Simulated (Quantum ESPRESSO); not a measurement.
# Magnetic state of CaFe2As2 from several starts

Does CaFe2As2 prefer parallel or opposed moments, or none?

Main program and level: Quantum ESPRESSO 7.5; PBE; plane waves with GBRV 1.5 PBE potentials, no spin-orbit coupling.

**Measured values to reproduce.**

“Low energy spin dynamics in the antiferromagnetic phase of CaFe2As2” (2009, arxiv:0902.4492) quotes from earlier work for CaFe2As2, orthorhombic, antiferromagnetic (earlier neutron work quoted by the paper): moment (ordered moment per Fe) about 0.8 μB [Literature neutron value, given elsewhere in the paper as roughly 0.8; measured on …].

### 1. The starting structure

Symmetry: Fmmm, No. 69, orthorhombic system. The conventional cell has a = 5.488 Å, b = 5.495 Å, c = 11.802 Å, α = 90.00°, β = 90.00°, γ = 90.00°. Nearest to Ca lie 8 As at 3.11 Å. Nearest to Fe lie 4 As at 2.45 Å. Nearest to As lie 4 Fe at 2.45 Å and 1 As at 2.92 Å and 4 Ca at 3.11 Å. Farther neighbours are not listed.

The cell comes from Materials Project 2023-11-01, a database of computed structures, and need not be the stable phase.

### 2. Run 1, typed as ferro ++

The signs are those of the starting moments on the seeded atoms, the atoms that are given a moment.

The input, pw.in:

```
&CONTROL
  calculation = 'scf'
  prefix = 'pwscf'
  outdir = './tmp'
  pseudo_dir = './pseudo'
  disk_io = 'nowf'
/
&SYSTEM
  ibrav = 0
  celldm(1) = 8
  nat = 5
  ntyp = 3
  ecutwfc = 40
  ecutrho = 280
  nbnd = 38
  occupations = 'smearing'
  smearing = 'fd'
  degauss = 0.00367493
  nspin = 2
  starting_magnetization(1) = 0
  starting_magnetization(2) = 0.175
  starting_magnetization(3) = 0
/
&ELECTRONS
  conv_thr = 1d-08
  electron_maxstep = 150
  mixing_beta = 0.3
/
ATOMIC_SPECIES
Ca     40.0780 ca_pbe_v1.uspp.F.UPF
Fe     55.8450 fe_pbe_v1.5.uspp.F.UPF
As     74.9216 as_pbe_v1.uspp.F.UPF
CELL_PARAMETERS alat
   0.0000000000000    0.6490273196269    1.3939550397328
   0.6481762581285    0.0000000000000    1.3939550397328
   0.6481762581285    0.6490273196269    0.0000000000000
ATOMIC_POSITIONS crystal
Ca      0.5000000000    0.5000000000    0.5000000000
Fe      0.2500000000    0.2500000000    0.2500000000
Fe      0.7500000000    0.7500000000    0.7500000000
As      0.8762355000    0.8762355000    0.1237645000
As      0.1237645000    0.1237645000    0.8762355000
K_POINTS automatic
8 8 8 0 0 0
```

The run is started by

```console
$ OMP_NUM_THREADS=1 mpirun -n 8 pw.x -nk 8 -in pw.in > pw.out
```

The log of the run:

```text
Program PWSCF v.7.5 starts

     Message from routine setup:
     using ibrav=0 with symmetry is DISCOURAGED, use correct ibrav instead

     K-points division:     npool     =       8
     Subspace diagonalization in iterative solution of the eigenvalue problem:

     G-vector sticks info
     --------------------
     sticks:   dense  smooth     PW     G-vecs:    dense   smooth      PW
     Sum        1913    1093    347                47515    20557    3621

     Using Slab Decomposition

     bravais-lattice index     =            0
     lattice parameter (alat)  =       8.0000  a.u.
     unit-cell volume          =     600.4887 (a.u.)^3
     number of atoms/cell      =            5
     number of atomic types    =            3
     number of electrons       =        52.00
     number of Kohn-Sham states=           38
     kinetic-energy cutoff     =      40.0000  Ry
     charge density cutoff     =     280.0000  Ry
     scf convergence threshold =      1.0E-08
     mixing beta               =       0.3000
     number of iterations used =            8  plain     mixing
     Exchange-correlation= SLA  PW   PBE  PBE
                           (   1   4   3   4   0   0   0)

     celldm(1)=   8.000000  celldm(2)=   0.000000  celldm(3)=   0.000000
     celldm(4)=   0.000000  celldm(5)=   0.000000  celldm(6)=   0.000000

     crystal axes: (cart. coord. in units of alat)
               a(1) = (   0.000000   0.649027   1.393955 )
               a(2) = (   0.648176   0.000000   1.393955 )
               a(3) = (   0.648176   0.649027   0.000000 )

     reciprocal axes: (cart. coord. in units 2 pi/alat)
               b(1) = ( -0.771395  0.770384  0.358692 )
               b(2) = (  0.771395 -0.770384  0.358692 )
               b(3) = (  0.771395  0.770384 -0.358692 )

     PseudoPot. # 1 for Ca read from file:
     ca_pbe_v1.uspp.F.UPF
     Pseudo is Ultrasoft + core correction, Zval = 10.0
     Generated by new atomic code, or converted to UPF format
     Using radial grid of  845 points,  6 beta functions with:
                l(1) =   0
                l(2) =   0
                l(3) =   1
                l(4) =   1
                l(5) =   2
                l(6) =   2
     Q(r) pseudized with  8 coefficients,  rinner =    1.500   1.500   1.500
                                                       1.500   1.500

     PseudoPot. # 2 for Fe read from file:
     fe_pbe_v1.5.uspp.F.UPF
     Pseudo is Ultrasoft + core correction, Zval = 16.0
     Generated by new atomic code, or converted to UPF format
     Using radial grid of  861 points,  6 beta functions with:
                l(1) =   0
                l(2) =   0
                l(3) =   1
                l(4) =   1
                l(5) =   2
                l(6) =   2
     Q(r) pseudized with  8 coefficients,  rinner =    1.000   1.000   1.000
                                                       1.000   1.000

     PseudoPot. # 3 for As read from file:
     as_pbe_v1.uspp.F.UPF
     Pseudo is Ultrasoft + core correction, Zval =  5.0
     Generated by new atomic code, or converted to UPF format
     Using radial grid of  875 points,  6 beta functions with:
                l(1) =   0
                l(2) =   0
                l(3) =   1
                l(4) =   1
                l(5) =   2
                l(6) =   2
     Q(r) pseudized with  8 coefficients,  rinner =    1.300   1.300   1.300
                                                       1.300   1.300

     atomic species   valence    mass     pseudopotential
     Ca               10.00    40.07800     Ca( 1.00)
     Fe               16.00    55.84500     Fe( 1.00)
     As                5.00    74.92160     As( 1.00)

     Starting magnetic structure
     atomic species   magnetization
     Ca              0.000
     Fe              0.175
     As              0.000

      8 Sym. Ops., with inversion, found

   Cartesian axes

     site n.     atom                  positions (alat units)
         1        Ca     tau(   1) = (   0.6481763   0.6490273   1.3939550  )
         2        Fe     tau(   2) = (   0.3240881   0.3245137   0.6969775  )
         3        Fe     tau(   3) = (   0.9722644   0.9735410   2.0909326  )
         4        As     tau(   4) = (   0.6481763   0.6490273   2.4428658  )
         5        As     tau(   5) = (   0.6481763   0.6490273   0.3450443  )

     number of k points=    95  Fermi-Dirac smearing, width (Ry)=  0.0037
                       cart. coord. in units 2pi/alat
        k(    1) = (   0.0000000   0.0000000   0.0000000), wk =   0.0019531
        k(    2) = (   0.0964244   0.0962979  -0.0448365), wk =   0.0156250
        k(    3) = (   0.1928488   0.1925959  -0.0896729), wk =   0.0156250
        k(    4) = (   0.2892732   0.2888938  -0.1345094), wk =   0.0156250
        k(    5) = (  -0.3856976  -0.3851918   0.1793458), wk =   0.0078125
        [... 90 further k-points ...]

     Dense  grid:    47515 G-vectors     FFT dimensions: (  72,  72,  40)

     Smooth grid:    20557 G-vectors     FFT dimensions: (  50,  50,  30)

     Check: negative core charge=   -0.000018
     Generating pointlists ...
     new r_m :   0.3029 (alat units)  2.4232 (a.u.) for type    1
     new r_m :   0.2385 (alat units)  1.9077 (a.u.) for type    2
     new r_m :   0.2385 (alat units)  1.9077 (a.u.) for type    3

     Initial potential from superposition of free atoms

     starting charge      49.9940, renormalised to      52.0000
     Starting wfcs are   44 randomized atomic wfcs

     Self-consistent Calculation

     iteration #  1     ecut=    40.00 Ry     beta= 0.30
     Davidson diagonalization with overlap
     ethr =  1.00E-02,  avg # of iterations =  3.1

     total energy              =    -656.16069313 Ry
     estimated scf accuracy    <       1.20606047 Ry

     total magnetization       =     4.09 Bohr mag/cell
     absolute magnetization    =     4.37 Bohr mag/cell

     iteration #  2     ecut=    40.00 Ry     beta= 0.30
     Davidson diagonalization with overlap
     ethr =  2.32E-03,  avg # of iterations =  2.1

     total energy              =    -656.16259368 Ry
     estimated scf accuracy    <       0.96267597 Ry

     total magnetization       =     5.30 Bohr mag/cell
     absolute magnetization    =     5.55 Bohr mag/cell

     iteration #  3     ecut=    40.00 Ry     beta= 0.30
     Davidson diagonalization with overlap
     ethr =  1.85E-03,  avg # of iterations =  2.0

     total energy              =    -656.28414881 Ry
     estimated scf accuracy    <       0.44782216 Ry

     total magnetization       =     4.16 Bohr mag/cell
     absolute magnetization    =     4.49 Bohr mag/cell

     [... further iterations left out ...]

     iteration # 11     ecut=    40.00 Ry     beta= 0.30
     Davidson diagonalization with overlap
     ethr =  1.24E-08,  avg # of iterations =  3.9

     total energy              =    -656.32976019 Ry
     estimated scf accuracy    <       0.00000124 Ry

     total magnetization       =     4.99 Bohr mag/cell
     absolute magnetization    =     5.39 Bohr mag/cell

     iteration # 12     ecut=    40.00 Ry     beta= 0.30
     Davidson diagonalization with overlap
     ethr =  2.39E-09,  avg # of iterations =  4.1

     total energy              =    -656.32976137 Ry
     estimated scf accuracy    <       0.00000025 Ry

     total magnetization       =     4.99 Bohr mag/cell
     absolute magnetization    =     5.40 Bohr mag/cell

     iteration # 13     ecut=    40.00 Ry     beta= 0.30
     Davidson diagonalization with overlap
     ethr =  4.85E-10,  avg # of iterations =  2.7

     total energy              =    -656.32976150 Ry
     estimated scf accuracy    <       0.00000003 Ry

     total magnetization       =     4.99 Bohr mag/cell
     absolute magnetization    =     5.40 Bohr mag/cell

     iteration # 14     ecut=    40.00 Ry     beta= 0.30
     Davidson diagonalization with overlap
     ethr =  5.18E-11,  avg # of iterations =  3.1

     Magnetic moment per site  (integrated on atomic sphere of radius R)
     atom   1 (R=0.303)  charge=  8.4943  magn=  0.0406
     atom   2 (R=0.238)  charge= 14.2961  magn=  2.4349
     atom   3 (R=0.238)  charge= 14.2961  magn=  2.4349
     atom   4 (R=0.238)  charge=  2.7300  magn= -0.0266
     atom   5 (R=0.238)  charge=  2.7300  magn= -0.0266

     End of self-consistent calculation

     Number of k-points >= 100: set verbosity='high' to print the bands.

     the Fermi energy is    11.1048 ev

!    total energy              =    -656.32976154 Ry
     estimated scf accuracy    <          2.2E-09 Ry
     smearing contrib. (-TS)   =      -0.00202862 Ry
     internal energy E=F+TS    =    -656.32773292 Ry

     The total energy is F=E-TS. E is the sum of the following terms:
     one-electron contribution =    -439.61696087 Ry
     hartree contribution      =     239.91150530 Ry
     xc contribution           =    -133.72342563 Ry
     ewald contribution        =    -322.89885172 Ry

     total magnetization       =     4.99 Bohr mag/cell
     absolute magnetization    =     5.40 Bohr mag/cell

     convergence has been achieved in  14 iterations

=------------------------------------------------------------------------------=
   JOB DONE.
=------------------------------------------------------------------------------=
```

The job ended after 89 s (8 MPI ranks of Arm Neoverse V1, shared host; peak memory 1.1 GiB).

Spin moment in the atom's sphere by atom:

```csv
atom,spin moment in the atom's sphere (μB)
Ca1,0.04
Fe2,2.43
Fe3,2.43
As4,-0.03
As5,-0.03
```

Read from the output:

| Item | Value |
| --- | --- |
| smearing term TS | 0.02760 eV |
| magnetization | 4.99 μB |
| absolute magnetization | 5.4 μB |
| final state | ferromagnetic |

### 3. Start 2: antiferro q=(0,1/2,1/2) +−−+

This order needs a doubled cell of 10 atoms. The wavevector q is in fractions of the reciprocal vectors of the crystal's primitive cell, as the cells of these inputs are built from it; moments change sign between cells as cos(2π q·R).

The input, pw.in:

```
&CONTROL
  calculation = 'scf'
  prefix = 'pwscf'
  outdir = './tmp'
  pseudo_dir = './pseudo'
  disk_io = 'nowf'
/
&SYSTEM
  ibrav = 0
  celldm(1) = 8
  nat = 10
  ntyp = 4
  ecutwfc = 40
  ecutrho = 280
  nbnd = 67
  occupations = 'smearing'
  smearing = 'fd'
  degauss = 0.00367493
  nspin = 2
  starting_magnetization(1) = 0
  starting_magnetization(2) = 0.175
  starting_magnetization(3) = -0.175
  starting_magnetization(4) = 0
/
&ELECTRONS
  conv_thr = 2d-08
  electron_maxstep = 150
  mixing_beta = 0.3
/
ATOMIC_SPECIES
Ca     40.0780 ca_pbe_v1.uspp.F.UPF
Fe1    55.8450 fe_pbe_v1.5.uspp.F.UPF
Fe2    55.8450 fe_pbe_v1.5.uspp.F.UPF
As     74.9216 as_pbe_v1.uspp.F.UPF
CELL_PARAMETERS alat
   0.0000000000000    0.6490273196269    1.3939550397328
   1.2963525162571    0.0000000000000    2.7879100794657
   1.2963525162571    0.6490273196269    1.3939550397328
ATOMIC_POSITIONS crystal
Ca      0.5000000000    0.0000000000    0.5000000000
Ca      0.5000000000    0.5000000000    0.5000000000
Fe1     0.2500000000    0.0000000000    0.2500000000
Fe2     0.2500000000    0.5000000000    0.2500000000
Fe2     0.7500000000    0.0000000000    0.7500000000
Fe1     0.7500000000    0.5000000000    0.7500000000
As      0.8762355000    0.3762355000    0.1237645000
As      0.8762355000    0.8762355000    0.1237645000
As      0.1237645000    0.6237645000    0.8762355000
As      0.1237645000    0.1237645000    0.8762355000
K_POINTS automatic
8 4 8 0 0 0
```

The log of the run:

```text
[banner, memory and clock lines left out]
Program PWSCF v.7.5 starts

     Message from routine setup:
     using ibrav=0 with symmetry is DISCOURAGED, use correct ibrav instead

     bravais-lattice index     =            0
     lattice parameter (alat)  =       8.0000  a.u.
     unit-cell volume          =    1200.9773 (a.u.)^3
     number of atoms/cell      =           10
     number of atomic types    =            4
     number of electrons       =       104.00
     number of Kohn-Sham states=           67
     kinetic-energy cutoff     =      40.0000  Ry
     charge density cutoff     =     280.0000  Ry
     scf convergence threshold =      2.0E-08
     mixing beta               =       0.3000
     number of iterations used =            8  plain     mixing
     Exchange-correlation= SLA  PW   PBE  PBE
                           (   1   4   3   4   0   0   0)

     celldm(1)=   8.000000  celldm(2)=   0.000000  celldm(3)=   0.000000
     celldm(4)=   0.000000  celldm(5)=   0.000000  celldm(6)=   0.000000

     crystal axes: (cart. coord. in units of alat)
               a(1) = (   0.000000   0.649027   1.393955 )
               a(2) = (   1.296353   0.000000   2.787910 )
               a(3) = (   1.296353   0.649027   1.393955 )

     reciprocal axes: (cart. coord. in units 2 pi/alat)
               b(1) = ( -0.771395  0.770384  0.358692 )
               b(2) = ( -0.000000 -0.770384  0.358692 )
               b(3) = (  0.771395  0.770384 -0.358692 )

     PseudoPot. # 1 for Ca read from file:
     ca_pbe_v1.uspp.F.UPF
     Pseudo is Ultrasoft + core correction, Zval = 10.0

     PseudoPot. # 2 for Fe read from file:
     fe_pbe_v1.5.uspp.F.UPF
     Pseudo is Ultrasoft + core correction, Zval = 16.0

     PseudoPot. # 3 for Fe read from file:
     fe_pbe_v1.5.uspp.F.UPF
     Pseudo is Ultrasoft + core correction, Zval = 16.0

     PseudoPot. # 4 for As read from file:
     as_pbe_v1.uspp.F.UPF
     Pseudo is Ultrasoft + core correction, Zval =  5.0

     atomic species   valence    mass     pseudopotential
     Ca               10.00    40.07800     Ca( 1.00)
     Fe1              16.00    55.84500     Fe( 1.00)
     Fe2              16.00    55.84500     Fe( 1.00)
     As                5.00    74.92160     As( 1.00)

     Starting magnetic structure
     atomic species   magnetization
     Ca              0.000
     Fe1             0.175
     Fe2            -0.175
     As              0.000

      8 Sym. Ops., with inversion, found ( 4 have fractional translation)

   Cartesian axes

     site n.     atom                  positions (alat units)
         1        Ca     tau(   1) = (   0.6481763   0.6490273   1.3939550  )
         2        Ca     tau(   2) = (   1.2963525   0.6490273   2.7879101  )
         3        Fe1    tau(   3) = (   0.3240881   0.3245137   0.6969775  )
         4        Fe2    tau(   4) = (   0.9722644   0.3245137   2.0909326  )
         5        Fe2    tau(   5) = (   0.9722644   0.9735410   2.0909326  )
         6        Fe1    tau(   6) = (   1.6204406   0.9735410   3.4848876  )
         7        As     tau(   7) = (   0.6481763   0.6490273   2.4428658  )
         8        As     tau(   8) = (   1.2963525   0.6490273   3.8368208  )
         9        As     tau(   9) = (   1.9445288   0.6490273   3.1329544  )
        10        As     tau(  10) = (   1.2963525   0.6490273   1.7389993  )

     number of k points=    55  Fermi-Dirac smearing, width (Ry)=  0.0037
                       cart. coord. in units 2pi/alat
        k(    1) = (   0.0000000   0.0000000   0.0000000), wk =   0.0039062
        k(    2) = (   0.0964244   0.0962979  -0.0448365), wk =   0.0312500
        k(    3) = (   0.1928488   0.1925959  -0.0896729), wk =   0.0312500
        k(    4) = (   0.2892732   0.2888938  -0.1345094), wk =   0.0312500
        k(    5) = (  -0.3856976  -0.3851918   0.1793458), wk =   0.0078125
        [... 50 further k-points ...]

     Dense  grid:    94967 G-vectors     FFT dimensions: (  72, 144,  90)

     Smooth grid:    41097 G-vectors     FFT dimensions: (  50, 100,  72)

     Check: negative core charge=   -0.000018
     Generating pointlists ...
     new r_m :   0.3029 (alat units)  2.4232 (a.u.) for type    1
     new r_m :   0.2385 (alat units)  1.9077 (a.u.) for type    2
     new r_m :   0.2385 (alat units)  1.9077 (a.u.) for type    3
     new r_m :   0.2385 (alat units)  1.9077 (a.u.) for type    4

     Initial potential from superposition of free atoms

     starting charge      99.9881, renormalised to     104.0000
     Starting wfcs are   88 randomized atomic wfcs

     Self-consistent Calculation

     iteration #  1     ecut=    40.00 Ry     beta= 0.30
     Davidson diagonalization with overlap
     ethr =  1.00E-02,  avg # of iterations =  2.5

     total energy              =   -1312.33398368 Ry
     estimated scf accuracy    <       2.48246424 Ry

     total magnetization       =    -0.00 Bohr mag/cell
     absolute magnetization    =     8.56 Bohr mag/cell

     iteration #  2     ecut=    40.00 Ry     beta= 0.30
     Davidson diagonalization with overlap
     ethr =  2.39E-03,  avg # of iterations =  2.1

     total energy              =   -1312.31440155 Ry
     estimated scf accuracy    <       2.22142099 Ry

     total magnetization       =    -0.00 Bohr mag/cell
     absolute magnetization    =    10.74 Bohr mag/cell

     [... further iterations left out ...]

     iteration # 16     ecut=    40.00 Ry     beta= 0.30
     Davidson diagonalization with overlap
     ethr =  4.23E-11,  avg # of iterations =  4.0

     total energy              =   -1312.67280987 Ry
     estimated scf accuracy    <       0.00000003 Ry

     total magnetization       =    -0.00 Bohr mag/cell
     absolute magnetization    =    10.06 Bohr mag/cell

     iteration # 17     ecut=    40.00 Ry     beta= 0.30
     Davidson diagonalization with overlap
     ethr =  2.87E-11,  avg # of iterations =  2.2

     Magnetic moment per site  (integrated on atomic sphere of radius R)
     atom   1 (R=0.303)  charge=  8.4828  magn= -0.0000
     atom   2 (R=0.303)  charge=  8.4828  magn= -0.0000
     atom   3 (R=0.238)  charge= 14.3058  magn=  2.2515
     atom   4 (R=0.238)  charge= 14.3059  magn= -2.2514
     atom   5 (R=0.238)  charge= 14.3059  magn= -2.2514
     atom   6 (R=0.238)  charge= 14.3058  magn=  2.2515
     atom   7 (R=0.238)  charge=  2.7372  magn= -0.0000
     atom   8 (R=0.238)  charge=  2.7372  magn=  0.0000
     atom   9 (R=0.238)  charge=  2.7372  magn=  0.0000
     atom  10 (R=0.238)  charge=  2.7372  magn= -0.0000

     End of self-consistent calculation

     Number of k-points >= 100: set verbosity='high' to print the bands.

     the Fermi energy is    11.0810 ev

!    total energy              =   -1312.67280988 Ry
     estimated scf accuracy    <       0.00000001 Ry
     smearing contrib. (-TS)   =      -0.00387637 Ry
     internal energy E=F+TS    =   -1312.66893351 Ry

     The total energy is F=E-TS. E is the sum of the following terms:
     one-electron contribution =    -879.77421659 Ry
     hartree contribution      =     480.29404306 Ry
     xc contribution           =    -267.39105654 Ry
     ewald contribution        =    -645.79770344 Ry

     total magnetization       =     0.00 Bohr mag/cell
     absolute magnetization    =    10.06 Bohr mag/cell

     convergence has been achieved in  17 iterations
```

Run time: 9.3 min. Hardware: 8 MPI ranks; peak memory 3.2 GiB; 74 min of CPU time.

Spin moment in the atom's sphere by atom:

```csv
atom,spin moment in the atom's sphere (μB)
Ca1,0.00
Ca2,0.00
Fe3,2.25
Fe4,-2.25
Fe5,-2.25
Fe6,2.25
As7,0.00
As8,0.00
As9,0.00
As10,0.00
```

This step gave:

- smearing term TS: 0.05274 eV
- magnetization: 0 μB
- absolute magnetization: 10.06 μB
- final state: antiferromagnetic

(Part 1 of 2 ends here.)

[Logs and program files are shortened in this print: banners, set-up blocks, solver, clock and traceback lines can be left out without a mark of their own.]

[Logs are printed without paths, hosts, clocks, repeated set-up lines and the standing remarks that a program may print on its own settings, such as how far it seeks lower states.]

[Hosts, paths, dates, database ids (printed as entryN), source tags and the programs' standing remarks are cut or masked in the printed files.]

[Where a cell is said to come from a database of computed structures, the database is the Materials Project.]
